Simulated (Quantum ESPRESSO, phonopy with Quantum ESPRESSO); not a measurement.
# CaSe (Fm-3m): a volume series of phonon spectra, part 7 of 8

Which modes of CaSe drive its thermal expansion?

Measurements to reproduce:
- heat capacity C_P per formula unit 48.1 J/mol/K near room temperature (given in “High-Throughput Prediction of Finite-Temperature Properties using the Quasi-Harmonic Approximation”, 2016, arXiv:1603.06924)

Quantum ESPRESSO 7.5; DFT LDA, scalar-relativistic, plane waves, GBRV ultrasoft pseudopotentials.

So far. Step 13 (Ground state at this cell, V/V0 0.985): The run ends at a pressure of 0.89 GPa. Step 14 (Born charges and dielectric tensor): The Born charges sum to zero within 0.0083 e; the rest is removed before use. Acoustic frequencies in this log differ from zero by the error of the sum rule, which ph.x does not impose.

The database entry behind the starting cell differs from later determinations by our own check (0.1 to 0.3 % short, probably kX units), so it need not match the best structure at ambient conditions.

## 15. A displaced supercell

One atom (for the harmonic constants) or a pair of atoms (for the cubic ones) is moved by a few hundredths of an ångström; the forces on all atoms give a column of force constants. The threshold is tight because the forces are small.

System of this step: CaSe. Symmetry: Imm2, No. 44, orthorhombic system. Conventional cell: a = 8.149 Å, b = 11.524 Å, c = 8.149 Å, α = 90.00°, β = 90.00°, γ = 90.00°. Nearest to Ca lie 6 Se at 2.87 to 2.90 Å. Nearest to Ca lie 6 Se at 2.88 Å. Se has 6 Ca at 2.88 Å nearest. Farther neighbours and most contacts between anions are not listed.

Contents of disp-00001.in:

```
 &control
    calculation='scf',
    prefix='x',
    outdir='./tmp',
    pseudo_dir='./pseudo',
    tprnfor=.true.,
    disk_io='none',
 /
 &system
    ibrav=0,
    nat=16,
    ntyp=2,
    ecutwfc=40.0,
    ecutrho=240.0,
    occupations='fixed',
    nbnd=66,
 /
 &electrons
    conv_thr=1.0d-11,
    mixing_beta=0.7,
    electron_maxstep=100,
 /
ATOMIC_SPECIES
 Ca     40.0780  Ca.upf
 Se     78.9710  Se.upf
CELL_PARAMETERS angstrom
     0.000000000    5.762190299    5.762190299
     5.762190299    0.000000000    5.762190299
     5.762190299    5.762190299    0.000000000
ATOMIC_POSITIONS crystal
 Ca     0.002454299   0.000000000   0.000000000
 Ca     0.500000000   0.000000000   0.000000000
 Ca     0.000000000   0.500000000   0.000000000
 Ca     0.500000000   0.500000000   0.000000000
 Ca     0.000000000   0.000000000   0.500000000
 Ca     0.500000000   0.000000000   0.500000000
 Ca     0.000000000   0.500000000   0.500000000
 Ca     0.500000000   0.500000000   0.500000000
 Se     0.250000000   0.250000000   0.250000000
 Se     0.750000000   0.250000000   0.250000000
 Se     0.250000000   0.750000000   0.250000000
 Se     0.750000000   0.750000000   0.250000000
 Se     0.250000000   0.250000000   0.750000000
 Se     0.750000000   0.250000000   0.750000000
 Se     0.250000000   0.750000000   0.750000000
 Se     0.750000000   0.750000000   0.750000000
K_POINTS automatic
 3 3 3 0 0 0
```

Command:

```
> OMP_NUM_THREADS=1 mpirun -n 2 pw.x -nk 2 -in disp-00001.in > disp-00001.out
```

Output:

```text
[banner, memory and clock lines left out]
Program PWSCF v.7.5

     Message from routine setup:
     using ibrav=0 with symmetry is DISCOURAGED, use correct ibrav instead

     G-vector sticks info

     bravais-lattice index     =            0
     lattice parameter (alat)  =      15.3993  a.u.
     unit-cell volume          =    2582.1971 (a.u.)^3
     number of atoms/cell      =           16
     number of atomic types    =            2
     number of electrons       =       128.00
[...]
atom    1 type  1   force =    -0.00000000   -0.00303401   -0.00303401
     atom    2 type  1   force =     0.00000000    0.00071336    0.00071336
     atom    3 type  1   force =     0.00057574   -0.00001816    0.00013743
[...]
atom   15 type  2   force =     0.00001045    0.00006479    0.00006479
     atom   16 type  2   force =     0.00000005    0.00000885    0.00000885

     Total force =     0.004992     Total SCF correction =     0.000002
     Message from routine punch:
     Nothing written, as per user request (disk_io='none')
[key lines of the parts left out:]
!    total energy              =    -947.24898175 Ry
convergence has been achieved in  12 iterations
```

Wall time 2.8 min (2 MPI ranks of Arm Neoverse V1, shared host); 5.5 min of CPU time.

## 16. Lattice dynamics at this volume, V/V0 0.985

This step: DFT LDA, scalar-relativistic, plane waves, GBRV ultrasoft pseudopotentials (phonopy with Quantum ESPRESSO 4.10.0 / 7.5).

Run time: 3.1 min. Hardware: 4 threads; 12 min of CPU time.

Phonopy, LO-TO term from ph.x's tensors. The phonon branches at the labelled points (cm⁻¹):

| point | branch 1 | branch 2 | branch 3 | branch 4 | branch 5 | branch 6 |
| --- | --- | --- | --- | --- | --- | --- |
| Γ | 0 | 0 | 0 | 198 | 198 | 272 |
| halfway | 69 | 69 | 143 | 206 | 206 | 226 |
| X | 83 | 83 | 123 | 205 | 205 | 218 |
| halfway | 88 | 98 | 121 | 201 | 208 | 218 |
| U | 100 | 115 | 127 | 191 | 215 | 219 |
| jump to K | 100 | 115 | 127 | 191 | 215 | 219 |
| halfway | 79 | 111 | 135 | 168 | 211 | 254 |
| Γ | 0 | 0 | 0 | 198 | 198 | 272 |
| halfway | 86 | 86 | 116 | 187 | 187 | 270 |
| L | 131 | 131 | 165 | 169 | 169 | 267 |
| halfway | 117 | 118 | 146 | 180 | 199 | 243 |
| W | 107 | 107 | 135 | 189 | 216 | 216 |
| halfway | 92 | 109 | 119 | 199 | 209 | 218 |
| X | 83 | 83 | 123 | 205 | 205 | 218 |

The phonon branches as a text plot (rows in cm⁻¹):

```
    266 |**                      *******************
    255 |  **                   *                   **
    244 |    *                **                      *
    232 |                   **                         *
    221 |     **   *************                        *********
    210 |    *************      ***                    *** ******
    198 |****         ****         ********           *      ***
    187 |                 *        **      ****     ** ******
    176 |                  *     **            ** *****
    164 |                   *****               ****
    153 |       **          ****               *    **
    142 |     **  *        *                 **       ***
    130 |          **     *   ***               *****    ****
    119 |    *       ****** **              *  *     ***    *****
    108 |               *  *    ***          **         **** *
     96 |              * ** ****           *                ****
     85 |  **     *******        **         *                 ***
     74 |     ****              *  **
     62 |    *                   ****    ***
     51 |
     40 | ***                      ***   **
     28 |                            *  *
     17 | *
      6 |*                            **
         Γ           X  U|K            Γ         L        W     X
```

No mode is imaginary beyond numerical noise along the path. The highest zone-centre mode (no LO–TO term) moved by +3.1 % for a volume change of -1.5 %.

The time given is that of the 2 pw.x runs on displaced cells behind this step.

## 17. Ground state at this cell, V/V0 1.03

A tight ground state at this cell gives the energy of this member; its pressure is the stress at this cutoff, which can carry an offset from the finite basis.

This step: DFT LDA, scalar-relativistic, plane waves, GBRV ultrasoft pseudopotentials (Quantum ESPRESSO 7.5).

System of this step: CaSe. It takes space group Fm-3m (No. 225, cubic). Conventional cell: a = 5.849 Å, b = 5.849 Å, c = 5.849 Å, α = 90.00°, β = 90.00°, γ = 90.00°. Ca has 6 Se at 2.92 Å nearest. Nearest to Se lie 6 Ca at 2.92 Å. Farther neighbours and most contacts between anions are not listed.

Contents of scf.in:

```
 &control
    calculation='scf',
    prefix='x',
    outdir='./tmp',
    pseudo_dir='./pseudo',
    tprnfor=.true.,
    tstress=.true.,
 /
 &system
    ibrav=0,
    nat=2,
    ntyp=2,
    ecutwfc=40.0,
    ecutrho=240.0,
    occupations='fixed',
    nbnd=10,
 /
 &electrons
    conv_thr=1.0d-12,
    mixing_beta=0.7,
    electron_maxstep=100,
 /
ATOMIC_SPECIES
 Ca     40.0780  Ca.upf
 Se     78.9710  Se.upf
CELL_PARAMETERS angstrom
     0.000000000    2.924318013    2.924318013
     2.924318013    0.000000000    2.924318013
     2.924318013    2.924318013    0.000000000
ATOMIC_POSITIONS crystal
 Ca     0.000000000   0.000000000   0.000000000
 Se     0.500000000   0.500000000   0.500000000
K_POINTS automatic
 8 8 8 0 0 0
```

Command:

```
> OMP_NUM_THREADS=1 mpirun -n 4 pw.x -nk 4 -in scf.in > scf.out
```

Output:

```text
[banner, memory and clock lines left out]
Program PWSCF v.7.5

     Message from routine setup:
     using ibrav=0 with symmetry is DISCOURAGED, use correct ibrav instead

     G-vector sticks info

     bravais-lattice index     =            0
     lattice parameter (alat)  =       7.8152  a.u.
     unit-cell volume          =     337.5207 (a.u.)^3
     number of atoms/cell      =            2
     number of atomic types    =            2
     number of electrons       =        16.00
[...]
atom    2 type  2   force =    -0.00000000    0.00000000   -0.00000000

     Total force =     0.000000     Total SCF correction =     0.000000

     Computing stress (Cartesian axis) and pressure

          total   stress  (Ry/bohr**3)                   (kbar)     P=      -16.02
  -0.00010893  -0.00000000   0.00000000          -16.02       -0.00        0.00
   0.00000000  -0.00010893   0.00000000            0.00      -16.02        0.00
   0.00000000   0.00000000  -0.00010893            0.00        0.00      -16.02

     XML data file, charge density, pseudopotentials, collected wavefunctions
[key lines of the parts left out:]
!    total energy              =    -118.40587027 Ry
convergence has been achieved in  11 iterations
```

The job ended after 4.3 s (4 MPI ranks).

The run ends at a pressure of -1.60 GPa.

## 18. Zone-centre response

In a polar crystal the Born charges and ε∞ give the long-range dipole term that a finite supercell misses. They are those of this k-mesh and were not tested on a denser one; where the gap is small they converge slowly, and the LO modes with them.

Contents of ph.in:

```
phonons
 &inputph
    prefix='x',
    outdir='./tmp',
    fildyn='x.dyn',
    tr2_ph=1.0d-18,
    epsil=.true.,
 /
0.000000000 0.000000000 0.000000000
```

scf.in is that of step 17.

Command:

```
> OMP_NUM_THREADS=1 mpirun -n 4 ph.x -nk 4 -in ph.in > ph.out
```

Output:

```text
[banner, memory and clock lines left out]
Program PHONON v.7.5

     ./tmp/x.save/

     IMPORTANT: XC functional enforced from input :
     Exchange-correlation= PZ
                           (   1   1   0   0   0   0   0)
     Any further DFT definition will be discarded
     Please, verify this is what you really want

     G-vector sticks info

     Reading collected, re-writing distributed wavefunctions in ./tmp/

     Number and degeneracy of irreps per q-point
       N         xq(1)         xq(2)         xq(3)   N irreps
[...]
freq (    1) =      -0.237234 [THz] =      -7.913281 [cm-1]
     freq (    2) =      -0.237234 [THz] =      -7.913281 [cm-1]
     freq (    3) =      -0.237234 [THz] =      -7.913281 [cm-1]
     freq (    4) =       5.390101 [THz] =     179.794423 [cm-1]
     freq (    5) =       5.390101 [THz] =     179.794423 [cm-1]
     freq (    6) =       5.390101 [THz] =     179.794423 [cm-1]
 **************************************************************************

     Mode symmetry, O_h (m-3m)  point group:

     freq (   1-   3) =         -7.9  [cm-1]   --> T_1u G_15  G_4- I
     freq (   4-   6) =        179.8  [cm-1]   --> T_1u G_15  G_4- I
```

The job ended after 58 s (4 MPI ranks).

ε∞:

```
5.98 0.00 0.00
0.00 5.98 0.00
0.00 0.00 5.98
```

The Born charges sum to zero within 0.0074 e; the rest is removed before use. Acoustic frequencies in this log differ from zero by the error of the sum rule, which ph.x does not impose.

## 19. A displaced supercell

One atom (for the harmonic constants) or a pair of atoms (for the cubic ones) is moved by a few hundredths of an ångström; the forces on all atoms give a column of force constants. The threshold is tight because the forces are small.

System of this step: CaSe. Symmetry: Imm2, No. 44, orthorhombic system. The conventional cell has a = 8.271 Å, b = 11.697 Å, c = 8.271 Å, α = 90.00°, β = 90.00°, γ = 90.00°. Ca has 6 Se at 2.91 to 2.94 Å nearest. Nearest to Ca lie 6 Se at 2.92 Å. Ca has 6 Se at 2.92 Å nearest. Se has 6 Ca at 2.92 Å nearest. Farther neighbours and most contacts between anions are not listed.

Changes to disp-00001.in since step 15:

```diff
@@ -26,7 +26,7 @@
 CELL_PARAMETERS angstrom
-     0.000000000    5.762190299    5.762190299
-     5.762190299    0.000000000    5.762190299
-     5.762190299    5.762190299    0.000000000
+     0.000000000    5.848636026    5.848636026
+     5.848636026    0.000000000    5.848636026
+     5.848636026    5.848636026    0.000000000
 ATOMIC_POSITIONS crystal
- Ca     0.002454299   0.000000000   0.000000000
+ Ca     0.002418023   0.000000000   0.000000000
  Ca     0.500000000   0.000000000   0.000000000
```

Command:

```
> OMP_NUM_THREADS=1 mpirun -n 2 pw.x -nk 2 -in disp-00001.in > disp-00001.out
```

Output:

```text
[banner, memory and clock lines left out]
Program PWSCF v.7.5

     Message from routine setup:
     using ibrav=0 with symmetry is DISCOURAGED, use correct ibrav instead

     G-vector sticks info

     bravais-lattice index     =            0
     lattice parameter (alat)  =      15.6303  a.u.
     unit-cell volume          =    2700.1655 (a.u.)^3
     number of atoms/cell      =           16
     number of atomic types    =            2
     number of electrons       =       128.00
[...]
atom    1 type  1   force =     0.00000000   -0.00259831   -0.00259831
     atom    2 type  1   force =    -0.00000000    0.00067147    0.00067147
     atom    3 type  1   force =     0.00055279   -0.00001567    0.00011837
[...]
atom   15 type  2   force =     0.00000509    0.00007879    0.00007879
     atom   16 type  2   force =     0.00000023    0.00000538    0.00000538

     Total force =     0.004296     Total SCF correction =     0.000010
     Message from routine punch:
     Nothing written, as per user request (disk_io='none')
[key lines of the parts left out:]
!    total energy              =    -947.24621955 Ry
convergence has been achieved in  12 iterations
```

Wall time 2.9 min (2 MPI ranks); 5.8 min of CPU time.

## 20. Phonons, V/V0 1.03

This step: DFT LDA, scalar-relativistic, plane waves, GBRV ultrasoft pseudopotentials (phonopy with Quantum ESPRESSO 4.10.0 / 7.5).

Run time: 3 min. Hardware: 4 threads.

Phonopy, LO-TO term from ph.x's tensors. The phonon branches at the labelled points (cm⁻¹):

| point | branch 1 | branch 2 | branch 3 | branch 4 | branch 5 | branch 6 |
| --- | --- | --- | --- | --- | --- | --- |
| Γ | 0 | 0 | 0 | 180 | 180 | 259 |
| halfway | 68 | 68 | 131 | 188 | 188 | 216 |
| X | 83 | 83 | 123 | 185 | 185 | 196 |
| halfway | 86 | 97 | 121 | 182 | 189 | 196 |
| U | 96 | 115 | 122 | 172 | 198 | 198 |
| jump to K | 96 | 115 | 122 | 172 | 198 | 198 |
| halfway | 78 | 101 | 126 | 152 | 193 | 242 |
| Γ | 0 | 0 | 0 | 180 | 180 | 259 |
| halfway | 79 | 79 | 110 | 170 | 170 | 257 |
| L | 121 | 121 | 154 | 154 | 156 | 254 |
| halfway | 111 | 112 | 139 | 163 | 180 | 228 |
| W | 107 | 107 | 126 | 174 | 196 | 196 |
| halfway | 92 | 104 | 119 | 181 | 189 | 197 |
| X | 83 | 83 | 123 | 185 | 185 | 196 |

The phonon branches as a text plot (rows in cm⁻¹):

```
    253 |**                      *******************
    243 |  **                   *                   **
    232 |    *                **                      *
    221 |     **            **                         *
    210 |                  *                            *
    199 |       ** *************                         ********
    189 |  **************       *****                  **   *****
    178 |**            ***           *******         **  ******
    167 |                 **     ****       ***     * ***
    156 |                       *              *******
    146 |       ***         ****               *    **
    135 |     **           *  **             **       ***
    124 |          ****** *     *                ***     ********
    113 |                *******            *   *   *****  **
    102 |    *          *  ***  ***            *         *****
     92 |             *****   **           * **              ***
     81 |       *******         ***         *                  **
     70 |  ** **                   **
     59 |    *                   ****    ***
     49 |                          **
     38 | ***                        *   **
     27 |                            *  *
     16 | *                             *
      5 |*                            **
         Γ           X  U|K            Γ         L        W     X
```

No mode is imaginary beyond numerical noise along the path. The highest zone-centre mode (no LO–TO term) moved by -6.1 % for a volume change of +3.0 %.

The time given is that of the 2 pw.x runs on displaced cells behind this step.

## 21. Self-consistent run, V/V0 0.97

A tight ground state at this cell gives the energy of this member; its pressure is the stress at this cutoff, which can carry an offset from the finite basis.

This step: DFT LDA, scalar-relativistic, plane waves, GBRV ultrasoft pseudopotentials (Quantum ESPRESSO 7.5).

System of this step: CaSe. It takes space group Fm-3m (No. 225, cubic). Conventional cell: a = 5.733 Å, b = 5.733 Å, c = 5.733 Å, α = 90.00°, β = 90.00°, γ = 90.00°. Ca has 6 Se at 2.87 Å nearest. Nearest to Se lie 6 Ca at 2.87 Å. Farther neighbours and most contacts between anions are not listed.

Changes to scf.in since step 18:

```diff
@@ -26,5 +26,5 @@
 CELL_PARAMETERS angstrom
-     0.000000000    2.924318013    2.924318013
-     2.924318013    0.000000000    2.924318013
-     2.924318013    2.924318013    0.000000000
+     0.000000000    2.866395429    2.866395429
+     2.866395429    0.000000000    2.866395429
+     2.866395429    2.866395429    0.000000000
 ATOMIC_POSITIONS crystal
```

Command:

```
> OMP_NUM_THREADS=1 mpirun -n 4 pw.x -nk 4 -in scf.in > scf.out
```

Output:

```text
[banner, memory and clock lines left out]
Program PWSCF v.7.5

     Message from routine setup:
     using ibrav=0 with symmetry is DISCOURAGED, use correct ibrav instead

     G-vector sticks info

     bravais-lattice index     =            0
     lattice parameter (alat)  =       7.6604  a.u.
     unit-cell volume          =     317.8593 (a.u.)^3
     number of atoms/cell      =            2
     number of atomic types    =            2
     number of electrons       =        16.00
[...]
atom    2 type  2   force =     0.00000000   -0.00000000   -0.00000000

     Total force =     0.000000     Total SCF correction =     0.000000

     Computing stress (Cartesian axis) and pressure

          total   stress  (Ry/bohr**3)                   (kbar)     P=       18.60
   0.00012646  -0.00000000  -0.00000000           18.60       -0.00       -0.00
  -0.00000000   0.00012646  -0.00000000           -0.00       18.60       -0.00
  -0.00000000  -0.00000000   0.00012646           -0.00       -0.00       18.60

     XML data file, charge density, pseudopotentials, collected wavefunctions
[key lines of the parts left out:]
!    total energy              =    -118.40576267 Ry
convergence has been achieved in  12 iterations
```

It took 4.2 s on 4 MPI ranks; 16 s of CPU time.

The run ends at a pressure of 1.86 GPa.

## 22. Born charges and dielectric tensor

In a polar crystal the Born charges and ε∞ give the long-range dipole term that a finite supercell misses. They are those of this k-mesh and were not tested on a denser one; where the gap is small they converge slowly, and the LO modes with them.

ph.in is that of step 18.

scf.in is that of step 21.

Command:

```
> OMP_NUM_THREADS=1 mpirun -n 4 ph.x -nk 4 -in ph.in > ph.out
```

Output:

```text
[banner, memory and clock lines left out]
Program PHONON v.7.5

     ./tmp/x.save/

     IMPORTANT: XC functional enforced from input :
     Exchange-correlation= PZ
                           (   1   1   0   0   0   0   0)
     Any further DFT definition will be discarded
     Please, verify this is what you really want

     G-vector sticks info

     Reading collected, re-writing distributed wavefunctions in ./tmp/

     Number and degeneracy of irreps per q-point
       N         xq(1)         xq(2)         xq(3)   N irreps
[...]
freq (    1) =      -0.201647 [THz] =      -6.726203 [cm-1]
     freq (    2) =      -0.201647 [THz] =      -6.726203 [cm-1]
     freq (    3) =      -0.201647 [THz] =      -6.726203 [cm-1]
     freq (    4) =       6.114496 [THz] =     203.957630 [cm-1]
     freq (    5) =       6.114496 [THz] =     203.957630 [cm-1]
     freq (    6) =       6.114496 [THz] =     203.957630 [cm-1]
 **************************************************************************

     Mode symmetry, O_h (m-3m)  point group:

     freq (   1-   3) =         -6.7  [cm-1]   --> T_1u G_15  G_4- I
     freq (   4-   6) =        204.0  [cm-1]   --> T_1u G_15  G_4- I
```

Run time: 56 s. Hardware: 4 MPI ranks.

The Born charges sum to zero within 0.0088 e; the rest is removed before use. Acoustic frequencies in this log differ from zero by the error of the sum rule, which ph.x does not impose.

[end of part 7 of 8]

[Logs are printed without paths, hosts, clocks, repeated set-up lines and the standing remarks that a program may print on its own settings, such as how far it seeks lower states.]

[Hosts, paths, dates, database ids (printed as entryN), source tags and the programs' standing remarks are cut or masked in the printed files.]

[A step with changed settings may run another functional than the one named; its input shows which.]

[Of the runs on displaced cells, only some may be shown.]
